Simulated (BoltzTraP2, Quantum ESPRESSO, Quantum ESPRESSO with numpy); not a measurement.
# Carriers in TlCl

Aim: where do the bands of TlCl have their extrema, how heavy are electrons and holes, and what Seebeck coefficient follows?

Method: DFT LDA, scalar-relativistic, plane waves, GBRV ultrasoft pseudopotentials, in Quantum ESPRESSO 7.5.

This is a report of a sequence of runs, with most program output left out.

The database entry behind the starting cell differs from later determinations by our own check (0.1 to 0.3 % short, probably kX units), so it need not match the best structure at ambient conditions.

## 1. The starting structure

The structure is cubic, space group Pm-3m (No. 221). Conventional cell: a = 3.834 Å, b = 3.834 Å, c = 3.834 Å, α = 90.00°, β = 90.00°, γ = 90.00°. Nearest to Tl lie 8 Cl at 3.32 Å. Nearest to Cl lie 8 Tl at 3.32 Å. Farther neighbours and most contacts between anions are not listed.

## 2. A first look on a coarse mesh

A cheap first run: it tells metal from semiconductor and sets the mesh and the occupations of what follows.

Input file probe.in:

```
&control
   calculation = 'scf'
   prefix = 'x'
   outdir = './tmp'
   pseudo_dir = './pseudo'
   tprnfor = .true.
   tstress = .true.
   verbosity = 'high'
/
&system
   ibrav = 0
   nat = 2
   ntyp = 2
   ecutwfc = 40.0
   ecutrho = 240.0
   occupations = 'smearing'
   smearing = 'gaussian'
   degauss = 0.01
/
&electrons
   conv_thr = 1.0d-07
   mixing_beta = 0.7
   electron_maxstep = 100
/
ATOMIC_SPECIES
 Tl    204.3800  Tl.upf
 Cl     35.4500  Cl.upf
CELL_PARAMETERS angstrom
     3.834000000    0.000000000    0.000000000
     0.000000000    3.834000000    0.000000000
     0.000000000    0.000000000    3.834000000
ATOMIC_POSITIONS crystal
 Tl     0.000000000   0.000000000   0.000000000
 Cl     0.500000000   0.500000000   0.500000000
K_POINTS automatic
 6 6 6 0 0 0
```

Command:

```sh
OMP_NUM_THREADS=1 mpirun -n 4 pw.x -nk 4 -in probe.in > probe.out
```

Wall time 2.7 s (4 MPI ranks of Arm Neoverse V2, shared host); peak memory 0.08 GiB; 10 s of CPU time.

This step gave:

| Quantity | Value |
| --- | --- |
| free energy | -2425.6270 eV |
| energy per atom | -1212.8135 eV |
| volume per atom | 28.18 Å³ |
| pressure | -4.04 GPa |
| gap on the ground-state mesh | 1.865 eV |

The cell starts stretched (-4.0 GPa), and the mesh shows a gap of 1.86 eV.

## 3. Relaxing the structure

Gaps and masses hang on the geometry, which is therefore relaxed at this level first.

Input file relax.in:

```
&control
   calculation = 'vc-relax'
   prefix = 'x'
   outdir = './tmp'
   pseudo_dir = './pseudo'
   tprnfor = .true.
   tstress = .true.
   forc_conv_thr = 2.0d-05
   etot_conv_thr = 1.0d-07
   nstep = 40
/
&system
   ibrav = 0
   nat = 2
   ntyp = 2
   ecutwfc = 40.0
   ecutrho = 240.0
   occupations = 'fixed'
   nbnd = 12
/
&electrons
   conv_thr = 1.0d-11
   mixing_beta = 0.7
   electron_maxstep = 100
/
&ions
/
&cell
   press_conv_thr = 0.1
/
ATOMIC_SPECIES
 Tl    204.3800  Tl.upf
 Cl     35.4500  Cl.upf
CELL_PARAMETERS angstrom
     3.834000000    0.000000000    0.000000000
     0.000000000    3.834000000    0.000000000
     0.000000000    0.000000000    3.834000000
ATOMIC_POSITIONS crystal
 Tl     0.000000000   0.000000000   0.000000000
 Cl     0.500000000   0.500000000   0.500000000
K_POINTS automatic
 6 6 6 0 0 0
```

Command:

```sh
OMP_NUM_THREADS=1 mpirun -n 4 pw.x -nk 4 -in relax.in > relax.out
```

It took 19 s on 4 MPI ranks; peak memory 0.08 GiB.

Relaxation path:

| step | energy less that of the first step (eV) | largest force (eV/Å) | volume (Å³) |
| --- | --- | --- | --- |
| 1 | 0.0000 | 0.0000 | 56.36 |
| 2 | -0.0266 | 0.0000 | 55.21 |
| 3 | -0.0588 | 0.0000 | 53.53 |
| 4 | -0.0866 | 0.0000 | 51.06 |
| 5 | -0.0897 | 0.0000 | 49.75 |
| 6 | -0.0898 | 0.0000 | 49.91 |
| 7 | -0.0898 | 0.0000 | 49.91 |
| 8 | -0.0651 | 0.0000 | 49.91 |

| conventional cell, symmetrised | before | after | change |
| --- | --- | --- | --- |
| a (Å) | 3.834 | 3.682 | -4.0 % |
| b (Å) | 3.834 | 3.682 | -4.0 % |
| c (Å) | 3.834 | 3.682 | -4.0 % |
| volume (Å³/atom) | 28.18 | 24.95 | -11.5 % |

The relaxed structure:

```
CELL_PARAMETERS angstrom
3.68170 0.00000 0.00000
0.00000 3.68170 0.00000
0.00000 0.00000 3.68170
ATOMIC_POSITIONS crystal
Tl 0.00000 0.00000 0.00000
Cl 0.50000 0.50000 0.50000
```

This step gave:

```
free energy                  : -2425.6921 eV
energy per atom              : -1212.8461 eV
volume per atom              : 24.95 Å³
pressure                     : -0.5660 GPa
gap on the ground-state mesh : 1.540 eV
```

The cell shrank by 11.5 % in volume.

## 4. Ground state

The self-consistent density of the unstrained cell, on which its band runs build.

Input file scf.in:

```
&control
   calculation = 'scf'
   prefix = 'x'
   outdir = './tmp'
   pseudo_dir = './pseudo'
   tprnfor = .true.
   tstress = .true.
/
&system
   ibrav = 0
   nat = 2
   ntyp = 2
   ecutwfc = 40.0
   ecutrho = 240.0
   occupations = 'fixed'
   nbnd = 12
/
&electrons
   conv_thr = 1.0d-12
   mixing_beta = 0.7
   electron_maxstep = 100
/
ATOMIC_SPECIES
 Tl    204.3800  Tl.upf
 Cl     35.4500  Cl.upf
CELL_PARAMETERS angstrom
     3.681696780    0.000000000    0.000000000
     0.000000000    3.681696780    0.000000000
     0.000000000    0.000000000    3.681696780
ATOMIC_POSITIONS crystal
 Tl     0.000000000   0.000000000   0.000000000
 Cl     0.500000000   0.500000000   0.500000000
K_POINTS automatic
 6 6 6 0 0 0
```

Command:

```sh
OMP_NUM_THREADS=1 mpirun -n 4 pw.x -nk 4 -in scf.in > scf.out
```

The job ended after 5 s (4 MPI ranks; peak memory 0.08 GiB).

At this level the gap is 1.54 eV on the k-mesh of the self-consistent run, which can miss the band edges.

## 5. Bands over the whole zone

A mesh of 18×18×18 points at fixed density shows where the extrema lie and feeds the interpolation.

Input file nscf.in:

```
&control
  verbosity = 'high'
   calculation = 'nscf'
   prefix = 'x'
   outdir = './tmp'
   pseudo_dir = './pseudo'
/
&system
  nbnd = 18
   ibrav = 0
   nat = 2
   ntyp = 2
   ecutwfc = 40.0
   ecutrho = 240.0
   occupations = 'fixed'
/
&electrons
  diago_full_acc = .true.
  diago_thr_init = 1.0d-9
   conv_thr = 1.0d-12
   mixing_beta = 0.7
   electron_maxstep = 100
/
ATOMIC_SPECIES
 Tl    204.3800  Tl.upf
 Cl     35.4500  Cl.upf
CELL_PARAMETERS angstrom
     3.681696780    0.000000000    0.000000000
     0.000000000    3.681696780    0.000000000
     0.000000000    0.000000000    3.681696780
ATOMIC_POSITIONS crystal
 Tl     0.000000000   0.000000000   0.000000000
 Cl     0.500000000   0.500000000   0.500000000
K_POINTS automatic
 18 18 18 0 0 0
```

Command:

```sh
OMP_NUM_THREADS=1 mpirun -n 4 pw.x -nk 4 -in nscf.in > nscf.out
```

The job ended after 19 s (4 MPI ranks; peak memory 0.08 GiB; 74 s of CPU time).

Numbers from this step:

| Property | Result |
| --- | --- |
| gap on the band mesh | 1.540 eV |

## 6. Bands along a path

The levels are followed along a path through the zone.

A path through the symmetry points, for the eye.

bands.in, as its differences from nscf.in of step 5:

```diff
@@ -2,3 +2,3 @@
   verbosity = 'high'
-   calculation = 'nscf'
+   calculation = 'bands'
    prefix = 'x'
@@ -33,3 +33,12 @@
  Cl     0.500000000   0.500000000   0.500000000
-K_POINTS automatic
- 18 18 18 0 0 0
+K_POINTS crystal
+ 50
+   0.000000000  0.000000000  0.000000000 1
+   0.000000000  0.062500000  0.000000000 1
+   0.000000000  0.125000000  0.000000000 1
+   0.000000000  0.187500000  0.000000000 1
+   0.000000000  0.250000000  0.000000000 1
+   0.000000000  0.312500000  0.000000000 1
+   0.000000000  0.375000000  0.000000000 1
+   0.000000000  0.437500000  0.000000000 1
+      [... 42 more points cut here ...]
```

Command:

```sh
OMP_NUM_THREADS=1 mpirun -n 4 pw.x -nk 4 -in bands.in > bands.out
```

It took 5.2 s on 4 MPI ranks; peak memory 0.09 GiB.

The electronic bands at the labelled points (eV, zero at the Fermi or highest occupied level of the dense run; v1 is the highest filled band, c1 the lowest empty one):

| point | v4 | v3 | v2 | v1 | c1 | c2 | c3 |
| --- | --- | --- | --- | --- | --- | --- | --- |
| Γ | -5.04 | -2.13 | -2.13 | -2.13 | 7.26 | 7.26 | 8.10 |
| halfway | -5.79 | -1.84 | -1.84 | -1.40 | 4.31 | 7.18 | 7.18 |
| X | -6.40 | -1.53 | -1.53 | 0.00 | 1.54 | 6.32 | 6.32 |
| halfway | -5.78 | -2.99 | -1.52 | -1.30 | 3.22 | 5.33 | 7.19 |
| M | -3.96 | -3.96 | -3.78 | -1.52 | 4.83 | 4.83 | 8.11 |
| halfway | -5.67 | -3.08 | -1.69 | -0.66 | 3.79 | 5.58 | 7.25 |
| Γ | -5.04 | -2.13 | -2.13 | -2.13 | 7.26 | 7.26 | 8.10 |
| halfway | -5.40 | -2.67 | -2.67 | -0.82 | 4.56 | 4.56 | 5.36 |
| R | -2.64 | -2.64 | -2.64 | -2.21 | 1.80 | 1.80 | 1.80 |
| halfway | -5.13 | -2.98 | -2.16 | -1.55 | 3.44 | 3.52 | 6.43 |
| X | -6.40 | -1.53 | -1.53 | 0.00 | 1.54 | 6.32 | 6.32 |
| jump to R | -2.64 | -2.64 | -2.64 | -2.21 | 1.80 | 1.80 | 1.80 |
| halfway | -3.39 | -3.39 | -3.21 | -2.13 | 3.25 | 3.25 | 4.58 |
| M | -3.96 | -3.96 | -3.78 | -1.52 | 4.83 | 4.83 | 8.11 |

On this path the gap is direct, 1.54 eV, with the valence top at X and the conduction bottom at X.

## 7. Curvature at the band edges

Central differences along 13 directions give the curvature at each extremum. Two step lengths are used, which the caption names.

bands.in, as its differences from that of step 6:

```diff
@@ -34,11 +34,11 @@
 K_POINTS crystal
- 50
-   0.000000000  0.000000000  0.000000000 1
-   0.000000000  0.062500000  0.000000000 1
-   0.000000000  0.125000000  0.000000000 1
-   0.000000000  0.187500000  0.000000000 1
-   0.000000000  0.250000000  0.000000000 1
-   0.000000000  0.312500000  0.000000000 1
-   0.000000000  0.375000000  0.000000000 1
-   0.000000000  0.437500000  0.000000000 1
-      [... 42 more points cut here ...]
+ 159
+   0.000000000  0.000000000 -0.500000000 1
+   0.023438410  0.000000000 -0.500000000 1
+   0.000000000  0.023438410 -0.500000000 1
+   0.000000000  0.000000000 -0.476561590 1
+   0.016573458  0.016573458 -0.500000000 1
+   0.016573458 -0.016573458 -0.500000000 1
+   0.016573458  0.000000000 -0.483426542 1
+   0.016573458  0.000000000 -0.516573458 1
+      [... 151 more points cut here ...]
```

Elapsed: 13 s, on 4 MPI ranks; peak memory 0.09 GiB; 52 s of CPU time.

This step gave:

```
gap                             : 1.540 eV
least direct gap at the extrema : 1.540 eV
```

Principal masses from central differences at 0.008 and 0.03 1/Å; none where several bands meet, where no mass tensor could be fitted or where the gap at the point is too small for a parabola; 0.04 and 0.08 1/Å away from Γ, where the plane-wave count jumps with k. Band extrema:

| band | point | k1 | k2 | k3 | valleys in the zone | degeneracy | E - E_VBM (eV) | direct gap there (eV) | m1 (m_e) | m2 (m_e) | m3 (m_e) | DOS mass of one valley (m_e) | conductivity mass (m_e) | non-parabolicity (1/eV) |
| --- | --- | --- | --- | --- | --- | --- | --- | --- | --- | --- | --- | --- | --- | --- |
| conduction | X | 0 | 0 | -0.5 | 3 | 1 | 1.54 | 1.54 | 0.123 | 0.248 | 0.248 | 0.197 | 0.186 | - |
| conduction | R | -0.5 | -0.5 | -0.5 | 1 | 3 | 1.799 | 4.005 | - | - | - | - | - | - |
| valence | X | 0 | 0 | -0.5 | 3 | 1 | 0 | 1.54 | 0.168 | 0.492 | 0.492 | 0.344 | 0.3 | - |

Cartesian directions of the cell. Directional masses, by row:

| band | point | branch from the edge | offset from the edge (eV) | m along 100 (m_e) | m along 010 (m_e) | m along 001 (m_e) | m along 110 (m_e) | m along 101 (m_e) | m along 011 (m_e) | m along 111 (m_e) |
| --- | --- | --- | --- | --- | --- | --- | --- | --- | --- | --- |
| conduction | X | 1 | 0 | 0.248 | 0.248 | 0.123 | 0.248 | 0.165 | 0.165 | 0.186 |
| conduction | R | 1 | 0 | 0.369 | 0.369 | 0.369 | 0.746 | 0.746 | 0.746 | 0.556 |
| conduction | R | 2 | 0 | 0.369 | 0.369 | 0.369 | 0.37 | 0.37 | 0.37 | 0.556 |
| conduction | R | 3 | 0 | 0.186 | 0.186 | 0.186 | 0.149 | 0.149 | 0.149 | 0.139 |
| valence | X | 1 | 0 | 0.488 | 0.488 | 0.167 | 0.49 | 0.251 | 0.251 | 0.301 |

Band alignment, in eV, zero at the valence-band maximum:

|  | energy (eV) |
| --- | --- |
| conduction X | 1.54 |
| conduction R | 1.80 |
| conduction R | 1.80 |
| conduction R | 1.80 |
| valence X | 0.00 |

The refined gap is 1.540 eV, within a few meV of the value on the ground-state mesh. Spin–orbit coupling is left out, and with these heavy atoms it can move the edges and change the masses.

## 8. Transport from the interpolated bands

The bands are interpolated by star functions and summed on a fine mesh. With rigid bands and one relaxation time τ, the Seebeck coefficient is free of τ and the conductivities scale with it.

This step: DFT LDA, scalar-relativistic, plane waves, GBRV ultrasoft pseudopotentials (Quantum ESPRESSO with numpy post-processing).

Numbers from this step:

* hole density-of-states mass at 300 K: 0.73 m_e, all valleys
* electron density-of-states mass at 300 K: 0.412 m_e, all valleys; rough where light
* gap used: 1.540 eV

Rigid bands, constant relaxation time; rows that the mesh does not resolve are left out; x, y and z agree. Transport, by row, the first 40 of 48 rows:

| T (K) | doping (cm^-3, + holes) | mu - E_VBM (eV) | S x (uV/K) | sigma/tau x (1/(Ω m s)) | kappa_e/tau x (W/(m K s)) | S² sigma/tau x (W/(m K² s)) | R_H, B along z (cm³/C) | Lorenz number (1e-8 V²/K²) | conductivity mass (m_e) | minority/majority carriers | mean S with tau ~ 1/DOS (uV/K) |
| --- | --- | --- | --- | --- | --- | --- | --- | --- | --- | --- | --- |
| 300 | -1.00e21 | 2.037 | -30 | 8.72e19 | 6.26e14 | 7.87e10 | -0.00645 | 2.39 | 0.323 | 9.40e-37 | -14.4 |
| 300 | -3.00e20 | 1.85 | -47.6 | 3.27e19 | 2.43e14 | 7.41e10 | -0.0204 | 2.47 | 0.259 | 4.40e-33 | 9 |
| 300 | -1.00e20 | 1.715 | -60.4 | 1.29e19 | 9.13e13 | 4.71e10 | -0.0589 | 2.36 | 0.218 | 2.40e-30 | -21.3 |
| 300 | -3.00e19 | 1.616 | -116.6 | 4.17e18 | 2.63e13 | 5.66e10 | -0.196 | 2.11 | 0.203 | 3.70e-28 | -82.2 |
| 300 | -1.00e19 | 1.564 | -191.2 | 1.43e18 | 8.39e12 | 5.22e10 | -0.586 | 1.96 | 0.197 | 8.40e-27 | -151.4 |
| 300 | -3.00e18 | 1.524 | -286.7 | 4.34e17 | 2.45e12 | 3.57e10 | -1.95 | 1.88 | 0.195 | 1.30e-25 | -242.6 |
| 300 | -1.00e18 | 1.493 | -378.8 | 1.45e17 | 8.10e11 | 2.08e10 | -5.85 | 1.86 | 0.194 | 1.30e-24 | -333.2 |
| 300 | -1.00e17 | 1.432 | -576.1 | 1.46e16 | 8.07e10 | 4.83e9 | -58.5 | 1.85 | 0.194 | 1.40e-22 | -529.6 |
| 300 | 1.00e17 | 0.1306 | 649.1 | 8.40e15 | 4.54e10 | 3.54e9 | 54.2 | 1.8 | 0.335 | 1.40e-22 | 591.3 |
| 300 | 1.00e18 | 0.0706 | 451.2 | 8.39e16 | 4.54e11 | 1.71e10 | 5.42 | 1.8 | 0.336 | 1.40e-24 | 393.9 |
| 300 | 3.00e18 | 0.0411 | 357.6 | 2.51e17 | 1.37e12 | 3.21e10 | 1.81 | 1.81 | 0.337 | 1.40e-25 | 301.2 |
| 300 | 1.00e19 | 0.0063 | 257.6 | 8.28e17 | 4.60e12 | 5.49e10 | 0.542 | 1.85 | 0.34 | 1.10e-26 | 203.9 |
| 300 | 3.00e19 | -0.0322 | 173 | 2.41e18 | 1.40e13 | 7.20e10 | 0.181 | 1.94 | 0.351 | 8.50e-28 | 124.3 |
| 300 | 1.00e20 | -0.094 | 98 | 7.34e18 | 4.70e13 | 7.05e10 | 0.0549 | 2.13 | 0.384 | 2.30e-29 | 57.1 |
| 300 | 3.00e20 | -0.1886 | 54 | 1.88e19 | 1.31e14 | 5.48e10 | 0.0182 | 2.32 | 0.45 | 2.00e-31 | 21 |
| 300 | 1.00e21 | -0.3589 | 30.3 | 4.71e19 | 3.44e14 | 4.32e10 | 0.00473 | 2.43 | 0.598 | 8.20e-35 | -1.6 |
| 600 | -1.00e21 | 2.03 | -57.6 | 8.63e19 | 1.21e15 | 2.86e11 | -0.00647 | 2.34 | 0.327 | 4.50e-19 | -23.9 |
| 600 | -3.00e20 | 1.83 | -90.1 | 3.16e19 | 4.67e14 | 2.57e11 | -0.0208 | 2.46 | 0.267 | 7.10e-17 | -5.8 |
| 600 | -1.00e20 | 1.694 | -125 | 1.22e19 | 1.75e14 | 1.91e11 | -0.0602 | 2.38 | 0.23 | 3.00e-15 | -52.3 |
| 600 | -3.00e19 | 1.585 | -198.1 | 3.94e18 | 5.08e13 | 1.55e11 | -0.198 | 2.15 | 0.215 | 8.00e-14 | -137.1 |
| 600 | -1.00e19 | 1.513 | -282.9 | 1.34e18 | 1.65e13 | 1.07e11 | -0.593 | 2.05 | 0.21 | 9.80e-13 | -223.6 |
| 600 | -3.00e18 | 1.444 | -383.1 | 4.06e17 | 4.91e12 | 5.95e10 | -1.98 | 2.02 | 0.208 | 1.20e-11 | -323.8 |
| 600 | -1.00e18 | 1.386 | -476.7 | 1.36e17 | 1.63e12 | 3.08e10 | -5.92 | 2.01 | 0.208 | 1.10e-10 | -417.4 |
| 600 | -1.00e17 | 1.266 | -674.6 | 1.36e16 | 1.63e11 | 6.18e9 | -59.2 | 2 | 0.208 | 1.20e-8 | -615.4 |
| 600 | 1.00e17 | 0.3211 | 746.9 | 7.28e15 | 8.00e10 | 4.06e9 | 55.4 | 1.83 | 0.387 | 1.20e-8 | 684.2 |
| 600 | 1.00e18 | 0.2018 | 548.7 | 7.27e16 | 8.00e11 | 2.19e10 | 5.54 | 1.83 | 0.387 | 1.10e-10 | 486 |
| 600 | 3.00e18 | 0.1443 | 454.4 | 2.18e17 | 2.40e12 | 4.50e10 | 1.85 | 1.84 | 0.388 | 1.30e-11 | 391.9 |
| 600 | 1.00e19 | 0.0798 | 352.2 | 7.21e17 | 8.01e12 | 8.94e10 | 0.554 | 1.85 | 0.391 | 1.10e-12 | 290.1 |
| 600 | 3.00e19 | 0.0168 | 261.7 | 2.12e18 | 2.41e13 | 1.45e11 | 0.185 | 1.89 | 0.398 | 1.10e-13 | 200.7 |
| 600 | 1.00e20 | -0.0658 | 171.3 | 6.68e18 | 8.01e13 | 1.96e11 | 0.0554 | 2 | 0.422 | 6.50e-15 | 112.3 |
| 600 | 3.00e20 | -0.1707 | 106.4 | 1.77e19 | 2.34e14 | 2.00e11 | 0.0181 | 2.21 | 0.478 | 2.80e-16 | 48.8 |
| 600 | 1.00e21 | -0.3401 | 68.8 | 4.53e19 | 7.14e14 | 2.15e11 | 0.00462 | 2.63 | 0.622 | 3.20e-18 | 0.7 |
| 900 | -1.00e21 | 2.016 | -83.3 | 8.50e19 | 1.73e15 | 5.90e11 | -0.00649 | 2.26 | 0.332 | 5.40e-13 | -30.9 |
| 900 | -3.00e20 | 1.801 | -129.8 | 3.04e19 | 6.47e14 | 5.12e11 | -0.0211 | 2.37 | 0.278 | 2.90e-11 | -32.6 |
| 900 | -1.00e20 | 1.656 | -182.9 | 1.14e19 | 2.43e14 | 3.81e11 | -0.0618 | 2.37 | 0.247 | 5.60e-10 | -89.8 |
| 900 | -3.00e19 | 1.531 | -265.5 | 3.62e18 | 7.43e13 | 2.55e11 | -0.204 | 2.28 | 0.233 | 9.30e-9 | -180.4 |
| 900 | -1.00e19 | 1.435 | -353.3 | 1.23e18 | 2.48e13 | 1.54e11 | -0.609 | 2.24 | 0.229 | 9.60e-8 | -270.8 |
| 900 | -3.00e18 | 1.338 | -454.6 | 3.71e17 | 7.43e12 | 7.68e10 | -2.03 | 2.22 | 0.228 | 1.10e-6 | -372.9 |
| 900 | -1.00e18 | 1.252 | -548.5 | 1.24e17 | 2.48e12 | 3.73e10 | -6.08 | 2.22 | 0.227 | 1.00e-5 | -467.1 |
| 900 | -1.00e17 | 1.073 | -745.4 | 1.24e16 | 2.75e11 | 6.91e9 | -60.6 | 2.46 | 0.227 | 0.001 | -664.8 |

Mean of the diagonal. The Seebeck coefficient by p-type doping:

| p-type doping (cm^-3) | 300 K (μV/K) | 600 K (μV/K) | 900 K (μV/K) |
| --- | --- | --- | --- |
| 1.0e17 | 649 | 747 | 810 |
| 1.0e18 | 451 | 549 | 616 |
| 3.0e18 | 358 | 454 | 522 |
| 1.0e19 | 258 | 352 | 419 |
| 3.0e19 | 173 | 262 | 327 |
| 1.0e20 | 98 | 171 | 233 |
| 3.0e20 | 54 | 106 | 160 |
| 1.0e21 | 30.3 | 68.8 | 114 |

[end of part 1 of 2]

[Launcher and loader lines and one remark on files are left out of these logs.]

[Logs are printed without paths, hosts, clocks, repeated set-up lines and the standing remarks that a program may print on its own settings, such as how far it seeks lower states.]

[Hosts, paths, dates, database ids (printed as entryN), source tags and the programs' standing remarks are cut or masked in the printed files.]
